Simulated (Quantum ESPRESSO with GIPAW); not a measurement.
# Off-centring in BaTiO3 seen by 47Ti: the anisotropy

In the cubic cell the series varies the shift of Ti along [001] from the centre of its octahedron, all other atoms held. GIPAW with PBEsol and plane-wave PAW files from pslibrary 1.0.0 recipes (Ba spn, Ti spn, O n), cutoffs 60 and 576 Ry, a 6×6×6 mesh in every shielding run (Quantum ESPRESSO with GIPAW, a patched development version), without spin-orbit coupling. The atoms are held where the series puts them. The cells were built for this series from an entry of the Crystallography Open Database for this compound, not from a prototype; it need not be the form that is stable at ambient conditions. σ∥ is along the axis of the site, [001].

One member of the series, BaTiO3 (P4mm) at 0.12 Å, as used in the shielding run:

```
Ba Ti O
1.0
     4.00600    0.00000    0.00000
     0.00000    4.00600    0.00000
     0.00000    0.00000    4.00600
Ba Ti O
1 1 3
Direct
  0.50000 0.50000 0.50000
  0.00000 0.00000 0.02995
  0.00000 0.00000 0.50000
  0.00000 0.50000 0.00000
  0.50000 0.00000 0.00000
```

| shift d (Å) | d² (Å²) | σ∥ − σ⊥ of Ti (ppm) |
| --- | --- | --- |
| 0 | 0.0000 | 0.00 |
| 0.03 | 0.0009 | 4.28 |
| 0.06 | 0.0036 | ? |
| 0.09 | 0.0081 | 31.64 |
| 0.12 | 0.0144 | 49.79 |
| 0.15 | 0.0225 | 69.08 |
| 0.18 | 0.0324 | 89.24 |
| 0.21 | 0.0441 | 110.08 |
| 0.24 | 0.0576 | 131.18 |

**Task.** Fit σ∥ − σ⊥ of Ti against x, the square of the shift in Å²; judge whether a straight line is enough, and predict the withheld row (x = 0.0036 Å²).

1. The 8 known rows give Σx = 0.1800, Σy = 485.29, Σx² = 0.00709236 and Σxy = 17.833284.

2. Slope b = (nΣxy − ΣxΣy)/(nΣx² − (Σx)²) = 2272.7 and intercept a = (Σy − bΣx)/n = 9.52633 ppm.

3. Residuals y − a − bx, in the order of the table: -9.53, -7.29, +3.71, +7.54, +8.42, +6.08, +0.33, -9.25 ppm; r.m.s. 7.1 ppm, R² = 0.975. They bend, and a quadratic term takes most of them away: y = 2.2299417 + 3435.880 x − 21291.63 x², r.m.s. 2.0 ppm.

4. At x = 0.0036 Å², inside the fitted range, the line gives 17.71 ppm and the parabola 14.32 ppm.

5. The run gives 15.71 ppm. The line misses by +2.00 ppm, the parabola by -1.39 ppm; that is within twice the r.m.s. of the parabola. Verdict: the parabola fits better, but on this row the two forms can't be told apart.

Between neighbouring rows of the full table the slope is +48 ppm for 0.01 Å² of d² at the low end and +16 at the high end. The cubic cell has a mirror across the shift, so a quantity of the moved atom, or a mean over an element, is even in d: hence the fit against d². At x = 0 the site is cubic and the anisotropy vanishes, which a free intercept need not respect. The tensors are without the macroscopic shape term.

Measured cost of this study's runs, whether or not they are used above (PBEsol, BaTiO3, 5 atoms, k-mesh 6×6×6, cutoff 60 Ry), on shared hosts:

| program | run | hardware | runs | wall time |
| --- | --- | --- | --- | --- |
| Quantum ESPRESSO's pw.x | SCF | 4 MPI ranks of Arm Neoverse V1 | 14 | 50 s to 2.1 min each |
| Quantum ESPRESSO's gipaw.x | NMR shieldings | 4 MPI ranks of Arm Neoverse V1 | 7 | 4.3 to 9.4 min each |
| Quantum ESPRESSO's pw.x | SCF | 4 MPI ranks of Arm Neoverse V2 | 4 | 61 to 91 s each |
| Quantum ESPRESSO's gipaw.x | NMR shieldings | 4 MPI ranks of Arm Neoverse V2 | 2 | 7 to 7.8 min each |

Each time is that of one step. Some steps read the files of earlier runs, which need not all be listed here.

[Logs are printed without paths, hosts, clocks, repeated set-up lines and the standing remarks that a program may print on its own settings, such as how far it seeks lower states.]

[Hosts, paths, dates, database ids (printed as entryN), source tags and the programs' standing remarks are cut or masked in the printed files.]

[This study's Quantum ESPRESSO runs used a patched development version (8.0dev).]
